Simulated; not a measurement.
# CdMoO4 (I4_1/a): band gap by G0W0 on LDA, part 3 of 3

Wanted: the gap of CdMoO4 (I4_1/a) with a many-body correction, and the time that it takes.

LDA, then G0W0 on it, plane waves, PAW. Known limits of the many-body steps: finite bands, screening cutoff and k mesh; no spin-orbit coupling in G0W0; d shells not analysed.

So far. Step 2 (Bands along the symmetry lines): Over mesh and path the gap is 2.290 eV, from k = (0.000, 0.000, 0.100) to k = (0.250, 0.250, -0.250). The least direct gap found is 2.341 eV, at k = (0.150, 0.150, -0.150). On the 6×6×6 mesh alone the same run gives 2.310 eV, so that mesh misses an edge of LDA: 2.310 − 2.290 = +0.020 eV. Step 3 (G0W0 on the 4×4×4 mesh): Over 12 of 14 irreducible mesh points the G0W0 gap is 3.882 eV, from k = Γ to k = (0.250, 0.250, -0.250).

In doubt: masses and optical values from hybrid runs of this build are listed as unsure (in some of the runs), which bears on the screening that GW takes from such a start.

## 4. Spin-orbit coupling

This run has two-component orbitals with spin-orbit coupling.

This step: DFT, LDA with spin-orbit coupling, plane waves, PAW.

input.yaml

```yaml
crystal:
  lattice:
    - [-2.578, 2.578, 5.598]
    - [2.578, -2.578, 5.598]
    - [2.578, 2.578, -5.598]
  atoms:
    - { symbol: Cd, position: [0.75, 0.25, 0.5] }
    - { symbol: Cd, position: [0.0, 0.0, 0.0] }
    - { symbol: Mo, position: [0.25, 0.75, 0.5] }
    - { symbol: Mo, position: [0.5, 0.5, 0.0] }
    - { symbol: O, position: [0.0069584136, 0.907320453, 0.5872757431] }
    - { symbol: O, position: [0.657320453, 0.57004471, 0.4003620394] }
    - { symbol: O, position: [0.32004471, 0.4196826705, 0.4127242569] }
    - { symbol: O, position: [0.1696826705, 0.2569584136, 0.5996379606] }
    - { symbol: O, position: [0.7430415864, 0.342679547, 0.9127242569] }
    - { symbol: O, position: [0.092679547, 0.67995529, 0.0996379606] }
    - { symbol: O, position: [0.42995529, 0.8303173295, 0.0872757431] }
    - { symbol: O, position: [0.5803173295, 0.9930415864, 0.9003620394] }
kpoints:
  mp_grid: { grid: [6, 6, 6] }
  band_path:
    path:
      - [0.0, 0.0, 0.0]
      - [0.0, 0.0, 0.5]
      - [0.25, 0.25, 0.25]
      - [0.0, 0.5, 0.0]
      - [0.5, 0.5, -0.5]
      - [0.30302004, 0.69697996, -0.30302004]
      - [-0.30302004, 0.30302004, 0.30302004]
      - [-0.10604008, 0.10604008, 0.5]
      - [0.0, 0.0, 0.1]
      - [0.25, 0.25, -0.25]
      - [0.15, 0.15, -0.15]
    npoints: 1
hamiltonian:
  xc: lda
scf:
  occupations: { method: fixed }
  n_extra_bands: 16
magnetization:
  noncollinear: true
  spin_orbit: true
output:
  eigenvalues: true
```

Started as:

```sh
> dft run input.yaml --threads 3 --pin off --max-ram 92160MiB --backend cuda --events-out ev --progress --plain --runs-dir out --devices 1 --max-vram 13GiB
```

Numbers of over 12 decimals in the logs are rounded to 6 here.

Log:

```text
[...]
GPUs: using 1 of 1 available (devices: 1).
[...]
non-collinear run that drives no moment, with spin-orbit: no starting moment large enough to seed its density (crystal.atoms[].spin), no starting occupations that ask for one, no magnetisation constraint and no magnetic field, so the semilocal B_xc is pinned to zero
[...]
GPU FFT provider: cuFFT
GPU libraries: cuBLAS 13.8.2, cuFFT 12.4.0, cuSOLVER 12.3.4
Crystal: 12 atoms, lattice volume = 148.819 Å³
Basis set: ecut = 420 eV, 2899 PW (Γ)
Bands: 132, of which v1, the nominal top of the filled ones, is band 116 counted from 1 (115 counted from 0)
Symmetry: 8 space group operations + 8 with time reversal
[...]
k-points: 36 of 216
Projection manifold: j_resolved (fully-relativistic pseudo-atomic orbitals)
[...]
GPU buffer pool allocated for 91125 grid points (all kernels)
[...]
SCF iter   1: F=—  HF=-30381.846353 eV  |F-HF|=—  |Δ(HF+E_count)|=         —  Δρ=1.32e-1  dr2=3.93e1  dr2_m=0.00e0 (ungated)  ethr=3.10e-3  |M|=0.00e0 ∫|m|=0.00e0 μB  |m|>n=0.0e0 m-floor=0.0e0 τ_xc=0.0e0  β_m=0.30  ⟨swp⟩=4.1  Hψ=9734  notcnv=0  defer=428
[...]
spin=Noncollinear: Resta preconditioning applied to the charge; magnetization (m_x, m_y, m_z) channels mix plain (no charge-response kernel on spin).
SCF iter   2: F=—  HF=-30374.218173 eV  |F-HF|=—  |Δ(HF+E_count)|=    7.63e0  Δρ=6.76e-2  dr2=9.59e0  dr2_m=0.00e0 (ungated)  ethr=3.10e-3  |M|=0.00e0 ∫|m|=0.00e0 μB  |m|>n=0.0e0 m-floor=0.0e0 τ_xc=0.0e0  β_m=0.42  ⟨swp⟩=3.0  Hψ=5176  notcnv=0  defer=408
[...]
SCF iter  10: F=-30371.520324 eV  HF=-30371.520324 eV  |F-HF|=5.82e-11  |Δ(HF+E_count)|=   6.87e-8  Δρ=2.38e-6  dr2=8.94e-9  dr2_m=0.00e0 (ungated)  ethr=8.62e-11  |M|=0.00e0 ∫|m|=0.00e0 μB  |m|>n=0.0e0 m-floor=0.0e0 τ_xc=0.0e0  ⟨swp⟩=9.7  Hψ=8586  notcnv=0
SCF 1 converged in 10 iterations: F = -30371.520324 eV  dr2 = 8.94e-9
[...]
SCF converged after 10 iterations
Magnetization: |M| = 0.0000 μB,  M = (+0.0000, +0.0000, +0.0000) μB
Absolute magnetization: 0.0000 μB (∫|m|)
  site 0: m = (+0.0000, +0.0000, +0.0000) μB, |m| = 0.0000 μB  (R = 0.99 Å)
  site 1: m = (+0.0000, +0.0000, +0.0000) μB, |m| = 0.0000 μB  (R = 0.99 Å)
  site 2: m = (+0.0000, +0.0000, +0.0000) μB, |m| = 0.0000 μB  (R = 0.73 Å)
  site 3: m = (+0.0000, +0.0000, +0.0000) μB, |m| = 0.0000 μB  (R = 0.73 Å)
  site 4: m = (+0.0000, +0.0000, +0.0000) μB, |m| = 0.0000 μB  (R = 0.73 Å)
  site 5: m = (+0.0000, +0.0000, +0.0000) μB, |m| = 0.0000 μB  (R = 0.73 Å)
  site 6: m = (+0.0000, +0.0000, +0.0000) μB, |m| = 0.0000 μB  (R = 0.73 Å)
  site 7: m = (+0.0000, +0.0000, +0.0000) μB, |m| = 0.0000 μB  (R = 0.73 Å)
  site 8: m = (+0.0000, +0.0000, +0.0000) μB, |m| = 0.0000 μB  (R = 0.73 Å)
  site 9: m = (+0.0000, +0.0000, +0.0000) μB, |m| = 0.0000 μB  (R = 0.73 Å)
  site 10: m = (+0.0000, +0.0000, +0.0000) μB, |m| = 0.0000 μB  (R = 0.73 Å)
  site 11: m = (+0.0000, +0.0000, +0.0000) μB, |m| = 0.0000 μB  (R = 0.73 Å)
Free energy (F): -30371.520324 eV
[...]
Internal energy: -30371.520324 eV  (E = F + TS)
E sigma→0 (E₀):  -30371.520324 eV
Fermi energy:    8.514053 eV
[...]
--- Band table (eV; the first three rows and the last of 36) ---
  k-point 0: bands = [... 112 lower, 8.5010, 8.5010, 8.5141, 8.5141, 10.8555, 10.8555, 12.1232, 12.1232, ... 12 higher]
  k-point 1: bands = [... 112 lower, 8.2368, 8.2368, 8.5105, 8.5105, 11.2265, 11.2265, 12.2085, 12.2085, ... 12 higher]
  k-point 2: bands = [... 112 lower, 8.0256, 8.0256, 8.3132, 8.3132, 11.9027, 11.9027, 12.3910, 12.3910, ... 12 higher]
  k-point 35: bands = [... 112 lower, 8.4038, 8.4038, 8.4038, 8.4038, 11.0683, 11.0683, 11.0683, 11.0683, ... 12 higher]
```

It took 7.7 s on 1 × NVIDIA H100 80GB HBM3 (shared by 6 runs) with 3 threads of AMD EPYC 7R13 (Zen 3), shared host; peak memory 1.1 GiB.

This step gave:

```yaml
gap: 2.290 eV
valence_top_at: k = (0.000, 0.000, 0.100)
conduction_bottom_at: k = (0.250, 0.250, -0.250)
least_direct_gap: 2.334 eV
```

Over mesh and listed points the gap is 2.290 eV, from k = (0.000, 0.000, 0.100) to k = (0.250, 0.250, -0.250). The least direct gap found is 2.334 eV, at k = (0.150, 0.150, -0.150). On the 6×6×6 mesh alone the same run gives 2.306 eV, so that mesh misses an edge of LDA+SOC: 2.306 − 2.290 = +0.016 eV. LDA+SOC against LDA: 2.290 − 2.290 = +0.000 eV, with the same mesh, set of files (read in its fully relativistic form for the spin-orbit run) and cutoff, and both edges at the same k points. The spin-orbit run sees mesh and listed points alone, so its gap is an upper bound: the coupling can move an edge off these points, and the change over the zone, its sign included where it is small, is not known.

## 5. The runs together

Each gap is the least one over the points named; times are wall times on shared hosts, not benchmarks. A G0W0 time includes the run's own self-consistent start. Runs with listed points see these and the mesh alone, so an edge that moves elsewhere is missed. Rows marked * are further runs, not shown as steps, whose inputs differ from the G0W0 step on the same start in the columns given; solver thresholds can differ too.

```csv
level,mesh,"files, cutoff","bands summed, screening",points,gap (eV),valence top,conduction bottom,least direct gap (eV),time
LDA,6×6×6,"soft_2 PAW, 420 eV",-,mesh and path,2.290,"(0.000, 0.000, 0.100)","(0.250, 0.250, -0.250)",2.341,17 s
LDA+SOC,6×6×6,"soft_2 PAW, 420 eV",-,mesh and listed points,2.290,"(0.000, 0.000, 0.100)","(0.250, 0.250, -0.250)",2.334,7.7 s
G0W0@LDA*,4×4×4,"soft_2 PAW, 420 eV","192, 54 eV",12 of 14 irreducible mesh points,3.960,Γ,"(0.250, 0.250, -0.250)",4.018,38 s
G0W0@LDA*,4×4×4,"soft_2 PAW, 420 eV","437, 108 eV",12 of 14 irreducible mesh points,3.820,Γ,"(0.250, 0.250, -0.250)",3.877,56 s
G0W0@LDA,4×4×4,"soft_2 PAW, 420 eV","874, 180 eV",12 of 14 irreducible mesh points,3.882,Γ,"(0.250, 0.250, -0.250)",3.931,3.2 min
G0W0@LDA*,4×4×4,"soft_2 PAW, 420 eV","874, 180 eV, plasmon pole",12 of 14 irreducible mesh points,3.890,Γ,"(0.250, 0.250, -0.250)",3.949,3.7 min
```

## 6. Results

```json
{
  "LDA gap over mesh and path": "2.290 eV, from k = (0.000, 0.000, 0.100) to k = (0.250, 0.250, -0.250)",
  "G0W0@LDA gap over 12 of 14 irreducible mesh points": "3.882 eV, from k = Γ to k = (0.250, 0.250, -0.250)",
  "LDA+SOC gap over mesh and listed points": "2.290 eV",
  "GW settings": "4×4×4 mesh, 816 empty bands, screening to 180 eV",
  "known limits": "finite bands, screening cutoff and k mesh; no spin-orbit coupling in G0W0; d shells not analysed"
}
```

In words: Over 12 of 14 irreducible mesh points the G0W0 gap is 3.882 eV, from k = Γ to k = (0.250, 0.250, -0.250). The LDA gap of this run on the mesh is 2.298 eV. The two states that bound the G0W0 gap lie that far apart at the start, so the correction of the gap is 3.882 − 2.298 = +1.584 eV. The valence state moves by 8.045 − 8.506 = −0.461 eV and the conduction state by 11.927 − 10.803 = +1.124 eV, on the run's own scale; with 192 bands the edge states move by +0.036 and +1.699 eV, so the split between the edges depends on the bands and cutoff. Over mesh and path, LDA puts the valence top at k = (0.000, 0.000, 0.100), where no G0W0 correction was computed. The G0W0 gap over the whole zone is therefore not known from this run; at its settings it can only be equal to or under the 3.882 eV found, and no correction is carried over from another point. For the start itself the gap is 2.290 eV over mesh and path and 2.298 eV on the mesh of the G0W0 run, in runs that differ in mesh (6×6×6 and 4×4×4). From 192 bands and 54 eV to 874 bands and 180 eV the gap moves by 3.882 − 3.960 = −0.078 eV (rung by rung 3.960, 3.820, 3.882 eV); bands and screening cutoff rise together, so their parts are not told apart. The gap turns back along the series (3.960, 3.820, 3.882 eV), so no line is drawn and the limit is not known. With the plasmon pole model in place of the contour deformation model and all else as in the G0W0@LDA row with 874 bands, the gap differs by 3.890 − 3.882 = +0.008 eV. G0W0 on other starts in this series, not shown as steps and not all at these settings: 4.428 eV on HSE06 (4×4×4, soft_2 PAW, 874 bands, 180 eV). LDA+SOC against LDA: 2.290 − 2.290 = +0.000 eV, with the same mesh, set of files (read in its fully relativistic form for the spin-orbit run) and cutoff, and both edges at the same k points. The spin-orbit run sees mesh and listed points alone, so its gap is an upper bound: the coupling can move an edge off these points, and the change over the zone, its sign included where it is small, is not known. What spin-orbit coupling does to the G0W0 levels was not computed, so no sum with the G0W0 gap is formed. The G0W0 runs are scalar-relativistic. One-shot GW is known to converge slowly in bands for compounds with shallow d shells. The cell holds Cd; the filling of the d shell and its place against the gap were not analysed here. No pair of G0W0 runs that differ in the mesh alone is shown (4×4×4 is a supercell whose nearest images lie 21 Å apart), so the error from the mesh is not known here. G0W0@LDA runs of this series with other atomic data on the same mesh, not shown as steps, give 3.907 eV (hard PAW, 930 eV, 1267 bands, screening to 234 eV); where bands and cutoffs differ too, the part of the files is not isolated.

[Paths, hosts, dates, memory and timing lines, banners, echoed tables and standing remarks are left out of the program output.]

[Logs are printed without paths, hosts, clocks, repeated set-up lines and the standing remarks that a program may print on its own settings, such as how far it seeks lower states.]

[Runs of the session that timed out or met a known fault of the program may be left out.]

[Cells called generated may have been cut or substituted from an entry of the Crystallography Open Database or the Materials Project.]

[Hosts, paths, dates, database ids (printed as entryN), source tags and the programs' standing remarks are cut or masked in the printed files.]

[Where an RPA ε∞ is given, it is that of the G0W0 mesh and is not shown converged in it. Names of k-points follow the symmetry that the program found, which can be lower than the space group named. Band edges on a path are those of the sampled points; other points can move an edge, and change direct to indirect where valleys lie close.]

[Hybrid gaps are those of their k-mesh and are not shown converged in it.]
